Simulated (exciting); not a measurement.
**Core excitons at the O K edge of Mg3ZnO4**

Wanted: the near-edge spectrum and the bound core excitons at the O K edge of Mg3ZnO4.

Program: exciting sodium. Level of theory: X-ray absorption, core-level Bethe-Salpeter equation, exchange and statically screened direct term, Tamm-Dancoff, all-electron LAPW+lo LDA. Results are calculated unless marked as measured.

## Step 1: The structure

The structure is tetragonal, space group P4/mmm (No. 123). Conventional cell: a = 3.026 Å, b = 3.026 Å, c = 8.553 Å, α = 90.00°, β = 90.00°, γ = 90.00°. Nearest to Zn lie 6 O at 2.14 to 2.16 Å. Nearest to Mg lie 6 O at 2.13 to 2.14 Å. Nearest to Mg lie 6 O at 2.11 to 2.14 Å. Nearest to O lie 6 Mg at 2.14 Å. Nearest to O lie 5 Mg at 2.11 to 2.14 Å and 1 Zn at 2.16 Å. Nearest to O lie 2 Mg at 2.13 Å and 4 Zn at 2.14 Å. Farther neighbours and most contacts between anions are not listed.

As a file:

```xyz
8
Lattice="3.0262 0.0000 0.0000 0.0000 3.0262 0.0000 0.0000 0.0000 8.5532" Properties=species:S:1:pos:R:3 pbc="T T T"
Zn    0.0000    0.0000    0.0000
Mg    1.5131    1.5131    2.1346
Mg    0.0000    0.0000    4.2766
Mg    1.5131    1.5131    6.4186
O     1.5131    1.5131    4.2766
O     0.0000    0.0000    6.3886
O     1.5131    1.5131    0.0000
O     0.0000    0.0000    2.1647
```

Differences between curves are given as r.m.s. difference over r.m.s. height.

## Step 2: The self-consistent potential

The species files are the program's own, with muffin-tin radii set in the input.

File input.xml:

```
<input>
  <title>Mg3ZnO4</title>
  <structure speciespath="." autormt="false" epslat="1.0e-5">
    <crystal>
      <basevect>5.7186684103 0.0000000000 0.0000000000</basevect>
      <basevect>0.0000000000 5.7186684103 0.0000000000</basevect>
      <basevect>0.0000000000 0.0000000000 16.1632735163</basevect>
    </crystal>
    <species speciesfile="Zn.xml" rmt="2.291">
      <atom coord="0.0000000000 0.0000000000 0.0000000000"/>
    </species>
    <species speciesfile="Mg.xml" rmt="2.240">
      <atom coord="0.5000000000 0.5000000000 0.2495700000"/>
      <atom coord="0.0000000000 0.0000000000 0.5000000000"/>
      <atom coord="0.5000000000 0.5000000000 0.7504300000"/>
    </species>
    <species speciesfile="O.xml" rmt="1.631">
      <atom coord="0.5000000000 0.5000000000 0.5000000000"/>
      <atom coord="0.0000000000 0.0000000000 0.7469200000"/>
      <atom coord="0.5000000000 0.5000000000 0.0000000000"/>
      <atom coord="0.0000000000 0.0000000000 0.2530800000"/>
    </species>
  </structure>
  <groundstate do="fromscratch" xctype="LDA_PW" ngridk="5 5 2" rgkmax="6.5" gmaxvr="14" nempty="8" swidth="0.001" maxscl="100" epsengy="1e-5"/>
</input>
```

Started as:

```console
> OMP_NUM_THREADS=1 mpirun -n 4 exciting
```

Numbers of over 12 decimals in the logs are rounded to 6 here.

Log:

```text
EXCITING SODIUM started
********************************************************************************
* Ground-state run starting from atomic densities                              *
********************************************************************************
+ Starting initialization                                                      +
[... lattice and species ...]
 Spin treatment                             :    spin-unpolarised
 Number of Bravais lattice symmetries       :      16
[...]
+ Self-consistent loop stopped                                                 +
 STATE.OUT is written
********************************************************************************
* Groundstate module stopped                                                   *
********************************************************************************
 Total time spent (seconds)                 :        71.84
- CAUTION! Warnings have been written in file WARNING.OUT !                    -
| EXCITING SODIUM stopped                                                      =
[key lines of the parts left out:]
Total energy                               :     -2691.69411092
Fermi energy                               :         0.19689304
```

Wall time 74 s (4 MPI ranks of Arm Neoverse V1, shared host).

The warnings file holds hints only, no warning.

The mesh shows a gap of 2.58 eV. Core levels (Dirac, from the valence top):

```csv
atom,level,energy (eV)
Zn,2s1/2,-1149.8
Zn,2p1/2,-1013.1
Zn,2p3/2,-989.3
Zn,3s1/2,-122.7
Mg,1s1/2,-1246.2
O,1s1/2,-499.9
```

## Step 3: A richer basis for the empty states

Each species file gets more local orbitals, built from u and its energy derivative at 0.15 Ha and u at 0.9 Ha.

input.xml is that of step 2.

File SPECIES.xml, added lines:

```
<lo l="L">  <!-- L = 0, 1, 2 -->
  <wf matchingOrder="0" trialEnergy="0.1500" searchE="false"/>
  <wf matchingOrder="1" trialEnergy="0.1500" searchE="false"/>
  <wf matchingOrder="0" trialEnergy="0.9000" searchE="false"/>
</lo>
```

Started as:

```console
> OMP_NUM_THREADS=1 mpirun -n 4 exciting
```

Log:

```text
EXCITING SODIUM started
********************************************************************************
* Ground-state run starting from atomic densities                              *
********************************************************************************
+ Starting initialization                                                      +
[... lattice and species ...]
 Spin treatment                             :    spin-unpolarised
 Number of Bravais lattice symmetries       :      16
[...]
+ Self-consistent loop stopped                                                 +
 STATE.OUT is written
********************************************************************************
* Groundstate module stopped                                                   *
********************************************************************************
 Total time spent (seconds)                 :        68.11
- CAUTION! Warnings have been written in file WARNING.OUT !                    -
| EXCITING SODIUM stopped                                                      =
[key lines of the parts left out:]
Total energy                               :     -2691.69728628
Fermi energy                               :         0.19765207
```

Run time: 69 s. Hardware: 4 MPI ranks.

Against the first ground state the total energy moves by -11 meV an atom and the gap by -0.02 eV.

## Step 4: Screening, kernels and BSE for O atom 6

The absorber has 1 Mg at 2.11 Å, 4 Mg at 2.14 Å and 1 Zn at 2.16 Å (octahedral, site symmetry 4mm).

Edit input.xml of step 3 so:

```diff
@@ -23,3 +23,20 @@
   </structure>
-  <groundstate do="fromscratch" xctype="LDA_PW" ngridk="5 5 2" rgkmax="6.5" gmaxvr="14" nempty="8" swidth="0.001" maxscl="100" epsengy="1e-5"/>
+  <groundstate do="skip" xctype="LDA_PW" ngridk="5 5 2" rgkmax="6.5" gmaxvr="14" nempty="8" swidth="0.001" maxscl="100" epsengy="1e-5"/>
+  <xs xstype="BSE" ngridk="4 4 2" ngridq="4 4 2" vkloff="0.097 0.273 0.493" rgkmax="6.5" nempty="32" gqmax="3" lmaxapwwf="5" lmaxemat="2" broad="0.01654" tevout="true">
+    <energywindow intv="18.029 19.646" points="439"/>
+    <screening screentype="full" nempty="55"/>
+    <BSE xas="true" xasspecies="3" xasatom="2" xasedge="K" bsetype="singlet" nstlxas="1 28"/>
+    <qpointset>
+      <qpoint>0 0 0</qpoint>
+    </qpointset>
+    <plan>
+      <doonly task="xsgeneigvec"/>
+      <doonly task="writepmatxs"/>
+      <doonly task="scrgeneigvec"/>
+      <doonly task="scrwritepmat"/>
+      <doonly task="screen"/>
+      <doonly task="scrcoulint"/>
+      <doonly task="exccoulint"/>
+    </plan>
+  </xs>
 </input>
```

File input.xml for the last start (plan only):

```
  <plan>
    <doonly task="bse"/>
  </plan>
```

Started as:

```console
> OMP_NUM_THREADS=1 mpirun -n 4 exciting
> OMP_NUM_THREADS=4 exciting
```

Log:

```text
| EXCITING SODIUM started for task xsgeneigvec ( 301)                          =
One-shot GS runs for BSE calculations
One-shot GS runs for k+qmt/2 grids
Info(xsgeneigvec): Generating eigenvectors for Q-point      1
Info(xsgeneigvec): Generation of eigenvectors finished
| EXCITING SODIUM started for task writepmatxs ( 320)                          =
Info(writepmatxs): Momentum matrix elements finished
| EXCITING SODIUM started for task scrgeneigvec ( 401)                         =
One-shot GS runs for BSE calculations
One-shot GS runs for k+qmt/2 grids
[...]
Info(setup_bse_block): Setting up RR part of hamiltonian
Info(setup_bse_block): Singlet spin state
Info(bse): Diagonalizing RR Hamiltonian (TDA)
Info(bse): Invoking Lapack routine ZHEEVR
      1792 eigen solutions found in the interval:
         i1=       1 i2=    1792
Info(bse): Writing excition energies and oscillator strengths to text file.
Info(makespectrum_dist): Making spectrum using formula for coupling with time reversed AR basis.
Info(makespectrum_dist): Using formalism for vanishing momentum transfer.
Info(writederived): Writing quantities derived from the macroscopic dielectric function.
Info(bselauncher): Spectrum finished for iqmt=  1
Info(bselauncher): All done for BSE type singlet
```

Wall time 8.5 min (4 MPI ranks).

Wall time by task: xsgeneigvec 11 s, writepmatxs 7.3 s, scrgeneigvec 9.7 s, scrwritepmat 5.8 s, screen 2.5 min, scrcoulint 1.9 min, exccoulint 3.4 min, bse 4.2 s.

The O K spectrum of O atom 6 (energy from the Kohn–Sham onset, core level to the lowest empty state found on the meshes used, 502.59 eV; the ground-state mesh sets it, and the shifted mesh has its lowest transition 0.55 eV above it; Im ε scaled to the maximum of the singlet run; cut below the end of the band set):

```csv
E (eV),isotropic,ε ⊥ c,ε ∥ c
-4.0,0.02,0.01,0.02
-3.5,0.02,0.01,0.02
-3.0,0.02,0.02,0.03
-2.5,0.03,0.02,0.04
-2.0,0.04,0.02,0.06
-1.5,0.05,0.03,0.09
-1.0,0.09,0.04,0.19
-0.5,0.16,0.06,0.38
0.0,0.17,0.08,0.34
0.5,0.23,0.14,0.42
1.0,0.32,0.22,0.54
1.5,0.48,0.32,0.80
2.0,0.55,0.42,0.80
2.5,0.60,0.59,0.60
3.0,0.71,0.78,0.57
3.5,0.84,0.92,0.68
4.0,1.08,1.18,0.90
4.5,1.05,1.12,0.91
5.0,0.87,0.89,0.85
5.5,0.76,0.76,0.77
6.0,0.63,0.67,0.55
6.5,0.56,0.62,0.44
7.0,0.46,0.49,0.38
7.5,0.27,0.29,0.24
8.0,0.19,0.19,0.18
8.5,0.15,0.15,0.15
9.0,0.12,0.12,0.13
9.5,0.11,0.11,0.13
10.0,0.12,0.10,0.14
10.5,0.13,0.12,0.14
11.0,0.17,0.18,0.15
11.5,0.21,0.24,0.15
12.0,0.24,0.28,0.17
12.5,0.24,0.26,0.21
13.0,0.21,0.20,0.24
13.5,0.16,0.16,0.16
14.0,0.11,0.11,0.11
14.5,0.10,0.10,0.10
15.0,0.10,0.11,0.10
15.5,0.11,0.12,0.10
16.0,0.10,0.11,0.09
16.5,0.09,0.10,0.08
17.0,0.11,0.12,0.08
17.5,0.10,0.11,0.09
18.0,0.11,0.12,0.10
```

Maxima (height): 1.8 eV (0.56), 4.2 eV (1.14) and 12.3 eV (0.25).

The Hamiltonian has 1792 rows. The lowest groups of eigenvalues and the brightest ones, on the scale above (the program counts from the shifted mesh's onset, 0.55 eV higher). Core spinors bring spin-forbidden partners, so dark means forbidden by spin or by symmetry, and the shifted mesh splits states that symmetry would keep together:

```csv
energy (eV),states within 10 meV,relative strength
-0.500,1,dark
-0.489,1,0.53
0.015,2,0.058
0.413,2,0.41
0.900,2,0.041
0.955,2,0.41
1.350,2,0.51
1.767,1,1.00
3.690,1,0.69
4.059,2,0.59
4.185,2,0.50
4.238,2,0.53
```

## Step 5: Screening, kernels and BSE for O atom 5

The absorber has 6 Mg at 2.14 Å (octahedral, site symmetry 4/mmm). The screening of the first site is kept.

Edit input.xml of step 4 so:

```diff
@@ -25,5 +25,5 @@
   <xs xstype="BSE" ngridk="4 4 2" ngridq="4 4 2" vkloff="0.097 0.273 0.493" rgkmax="6.5" nempty="32" gqmax="3" lmaxapwwf="5" lmaxemat="2" broad="0.01654" tevout="true">
-    <energywindow intv="18.029 19.646" points="439"/>
+    <energywindow intv="18.021 19.638" points="439"/>
     <screening screentype="full" nempty="55"/>
-    <BSE xas="true" xasspecies="3" xasatom="2" xasedge="K" bsetype="singlet" nstlxas="1 28"/>
+    <BSE xas="true" xasspecies="3" xasatom="1" xasedge="K" bsetype="singlet" nstlxas="1 28"/>
     <qpointset>
@@ -32,7 +32,3 @@
     <plan>
-      <doonly task="xsgeneigvec"/>
       <doonly task="writepmatxs"/>
-      <doonly task="scrgeneigvec"/>
-      <doonly task="scrwritepmat"/>
-      <doonly task="screen"/>
       <doonly task="scrcoulint"/>
```

File input.xml for the last start (plan only):

```
  <plan>
    <doonly task="bse"/>
  </plan>
```

Log:

```text
| EXCITING SODIUM started for task writepmatxs ( 320)                          =
Info(writepmatxs): Momentum matrix elements finished
| EXCITING SODIUM started for task scrcoulint ( 440)                           =
Info(scrcoulintlauncher): Setting up screened Coulomb interaction matrix W.
Info(scrcoulintlauncher): Using momentum transfer vectors from list :   1 to  1
Info(scrcoulintlauncher): Calculating screened Coulomb interaction matrix W
Info(scrcoulintlauncher): Momentum transfer list index: iqmt=  1
[...]
Info(setup_bse_block): Setting up RR part of hamiltonian
Info(setup_bse_block): Singlet spin state
Info(bse): Diagonalizing RR Hamiltonian (TDA)
Info(bse): Invoking Lapack routine ZHEEVR
      1792 eigen solutions found in the interval:
         i1=       1 i2=    1792
Info(bse): Writing excition energies and oscillator strengths to text file.
Info(makespectrum_dist): Making spectrum using formula for coupling with time reversed AR basis.
Info(makespectrum_dist): Using formalism for vanishing momentum transfer.
Info(writederived): Writing quantities derived from the macroscopic dielectric function.
Info(bselauncher): Spectrum finished for iqmt=  1
Info(bselauncher): All done for BSE type singlet
```

The job ended after 5.5 min (4 MPI ranks).

The O K spectrum of O atom 5 (energy from the Kohn–Sham onset, core level to the lowest empty state found on the meshes used, 502.37 eV; the ground-state mesh sets it, and the shifted mesh has its lowest transition 0.55 eV above it; Im ε scaled to the maximum of the singlet run; cut below the end of the band set):

```csv
E (eV),isotropic,ε ⊥ c,ε ∥ c
-2.5,0.02,0.02,0.02
-2.0,0.03,0.02,0.03
-1.5,0.03,0.03,0.03
-1.0,0.04,0.04,0.05
-0.5,0.06,0.05,0.08
0.0,0.09,0.08,0.13
0.5,0.13,0.13,0.13
1.0,0.19,0.19,0.17
1.5,0.29,0.31,0.24
2.0,0.49,0.52,0.42
2.5,0.77,0.81,0.70
3.0,0.98,0.90,1.15
3.5,0.96,0.85,1.18
4.0,0.85,0.88,0.81
4.5,0.87,0.96,0.70
5.0,0.89,0.95,0.78
5.5,0.91,0.90,0.93
6.0,0.88,0.84,0.97
6.5,0.61,0.61,0.61
7.0,0.39,0.38,0.41
7.5,0.26,0.24,0.28
8.0,0.21,0.22,0.18
8.5,0.16,0.16,0.16
9.0,0.12,0.11,0.14
9.5,0.10,0.10,0.10
10.0,0.09,0.09,0.10
10.5,0.12,0.11,0.14
11.0,0.18,0.15,0.25
11.5,0.27,0.24,0.32
12.0,0.27,0.29,0.23
12.5,0.23,0.25,0.17
13.0,0.18,0.18,0.18
13.5,0.17,0.15,0.20
14.0,0.13,0.12,0.14
14.5,0.12,0.12,0.12
15.0,0.15,0.17,0.11
15.5,0.14,0.16,0.10
16.0,0.10,0.11,0.08
16.5,0.11,0.12,0.09
17.0,0.11,0.12,0.10
17.5,0.09,0.08,0.12
18.0,0.09,0.07,0.13
```

Maxima (height): 3.2 eV (1.00), 4.3 eV (0.88), 5.7 eV (0.93) and 11.8 eV (0.28).

The Hamiltonian has 1792 rows. The lowest groups of eigenvalues and the brightest ones, on the scale above (the program counts from the shifted mesh's onset, 0.55 eV higher). Core spinors bring spin-forbidden partners, so dark means forbidden by spin or by symmetry, and the shifted mesh splits states that symmetry would keep together:

```csv
energy (eV),states within 10 meV,relative strength
-0.226,2,0.028
-0.098,2,0.14
0.663,2,0.14
0.776,2,0.077
1.211,2,0.17
1.330,2,0.063
2.642,1,0.76
2.831,2,0.69
3.537,2,0.70
4.332,3,0.70
4.872,1,0.81
5.972,3,1.00
6.081,1,0.76
```

## Step 6: Independent particles

Edit input.xml of step 5 so:

```diff
@@ -27,3 +27,3 @@
     <screening screentype="full" nempty="55"/>
-    <BSE xas="true" xasspecies="3" xasatom="1" xasedge="K" bsetype="singlet" nstlxas="1 28"/>
+    <BSE xas="true" xasspecies="3" xasatom="1" xasedge="K" bsetype="IP" nstlxas="1 28"/>
     <qpointset>
@@ -32,5 +32,3 @@
     <plan>
-      <doonly task="writepmatxs"/>
-      <doonly task="scrcoulint"/>
-      <doonly task="exccoulint"/>
+      <doonly task="bse"/>
     </plan>
```

Started as:

```console
> OMP_NUM_THREADS=4 exciting
```

Log:

```text
| EXCITING SODIUM started for task bse ( 445)                                  =
Info(bselauncher): Init time:    0.871483
Info(bselauncher): Setting up and diagonalizing BSE Hamiltonian.
Info(bselauncher): Using momentum transfer vectors from list :   1 to  1
Info(bselauncher): Distributing qmt-points over   1 processes.
Info(bselauncher): BSE type: IP
Info(bselauncher): Momentum transfer list index: iqmt=  1
Info(bselauncher): Momentum transfer: vqmtl=   0.000   0.000   0.000
Info(bse): Inspecting occupations...
Info(setranges_modxs): Number of non-reduced k-points:       32
[...]
highest unoccupied state:  64
  Opening gap with a scissor of:      0.000/H      0.000/eV
Info(select_transitions): Number of participating transitions:    1792
Info(bse): Selecting transitions...
Info(bse):bsegap (eV):   502.919952
Info(bse): IP requested, nothing much to do
Info(bse): Writing excition energies and oscillator strengths to text file.
Info(makespectrum_dist): Making spectrum using formula for coupling with time reversed AR basis.
Info(makespectrum_dist): Using formalism for vanishing momentum transfer.
Info(writederived): Writing quantities derived from the macroscopic dielectric function.
Info(bselauncher): Spectrum finished for iqmt=  1
Info(bselauncher): All done for BSE type IP
```

It took 1.5 s on 4 threads.

Maxima (height): 8.4 eV (1.33), 13.2 eV (0.39), 14.4 eV (0.36), 16.2 eV (0.29) and 17.7 eV (0.22). The spectrum differs from the singlet run by 101 % r.m.s. Moving the earlier curve by +3.5 eV leaves 45 %. The highest maximum lies at 8.4 eV (1.33), against 3.2 eV (1.00).

## Step 7: Exchange alone

Edit input.xml of step 6 so:

```diff
@@ -27,3 +27,3 @@
     <screening screentype="full" nempty="55"/>
-    <BSE xas="true" xasspecies="3" xasatom="1" xasedge="K" bsetype="IP" nstlxas="1 28"/>
+    <BSE xas="true" xasspecies="3" xasatom="1" xasedge="K" bsetype="RPA" nstlxas="1 28"/>
     <qpointset>
```

Started as:

```console
> OMP_NUM_THREADS=4 exciting
```

Log:

```text
| EXCITING SODIUM started for task bse ( 445)                                  =
Info(bselauncher): Init time:    0.874151
Info(bselauncher): Setting up and diagonalizing BSE Hamiltonian.
Info(bselauncher): Using momentum transfer vectors from list :   1 to  1
Info(bselauncher): Distributing qmt-points over   1 processes.
Info(bselauncher): BSE type: RPA
Info(bselauncher): Momentum transfer list index: iqmt=  1
Info(bselauncher): Momentum transfer: vqmtl=   0.000   0.000   0.000
Info(bse): Inspecting occupations...
Info(setranges_modxs): Number of non-reduced k-points:       32
[...]
Info(setup_bse_block): Setting up RR part of hamiltonian
Info(setup_bse_block): Using RPA approximation
Info(bse): Diagonalizing RR Hamiltonian (TDA)
Info(bse): Invoking Lapack routine ZHEEVR
      1792 eigen solutions found in the interval:
         i1=       1 i2=    1792
Info(bse): Writing excition energies and oscillator strengths to text file.
Info(makespectrum_dist): Making spectrum using formula for coupling with time reversed AR basis.
Info(makespectrum_dist): Using formalism for vanishing momentum transfer.
Info(writederived): Writing quantities derived from the macroscopic dielectric function.
Info(bselauncher): Spectrum finished for iqmt=  1
Info(bselauncher): All done for BSE type RPA
```

Wall time 6 s (4 threads).

Maxima (height): 8.4 eV (1.30), 13.3 eV (0.40), 14.5 eV (0.37), 16.2 eV (0.29) and 17.7 eV (0.23). Against the independent-particle run the r.m.s. difference is 5 %.

## Step 8: Direct term alone

Edit input.xml of step 7 so:

```diff
@@ -27,3 +27,3 @@
     <screening screentype="full" nempty="55"/>
-    <BSE xas="true" xasspecies="3" xasatom="1" xasedge="K" bsetype="RPA" nstlxas="1 28"/>
+    <BSE xas="true" xasspecies="3" xasatom="1" xasedge="K" bsetype="triplet" nstlxas="1 28"/>
     <qpointset>
```

Started as:

```console
> OMP_NUM_THREADS=4 exciting
```

Log:

```text
| EXCITING SODIUM started for task bse ( 445)                                  =
Info(bselauncher): Init time:    0.873153
Info(bselauncher): Setting up and diagonalizing BSE Hamiltonian.
Info(bselauncher): Using momentum transfer vectors from list :   1 to  1
Info(bselauncher): Distributing qmt-points over   1 processes.
Info(bselauncher): BSE type: triplet
Info(bselauncher): Momentum transfer list index: iqmt=  1
Info(bselauncher): Momentum transfer: vqmtl=   0.000   0.000   0.000
Info(bse): Inspecting occupations...
[...]
Info(setup_bse_block): Setting up RR part of hamiltonian
Info(setup_bse_block): Triplet spin state
Info(bse): Diagonalizing RR Hamiltonian (TDA)
Info(bse): Invoking Lapack routine ZHEEVR
      1792 eigen solutions found in the interval:
         i1=       1 i2=    1792
Info(bse): Writing excition energies and oscillator strengths to text file.
Info(makespectrum_dist): Making spectrum using formula for coupling with time reversed AR basis.
Info(makespectrum_dist): Using formalism for vanishing momentum transfer.
Info(writederived): Writing quantities derived from the macroscopic dielectric function.
Info(bselauncher): Spectrum finished for iqmt=  1
Info(bselauncher): All done for BSE type triplet
```

It took 4.5 s on 4 threads.

Maxima (height): 3.0 eV (1.05), 4.2 eV (0.89), 5.6 eV (0.89) and 11.7 eV (0.28). The spectrum differs from the singlet run by 5 % r.m.s. The highest maximum lies at 3.0 eV (1.05), against 3.2 eV (1.00).

(Part 1 of 2 ends here.)

[Banner, clock and machine lines of the logs are left out without a mark of their own.]

[Logs are printed without paths, hosts, clocks, repeated set-up lines and the standing remarks that a program may print on its own settings, such as how far it seeks lower states.]

[Hosts, paths, dates, database ids (printed as entryN), source tags and the programs' standing remarks are cut or masked in the printed files.]
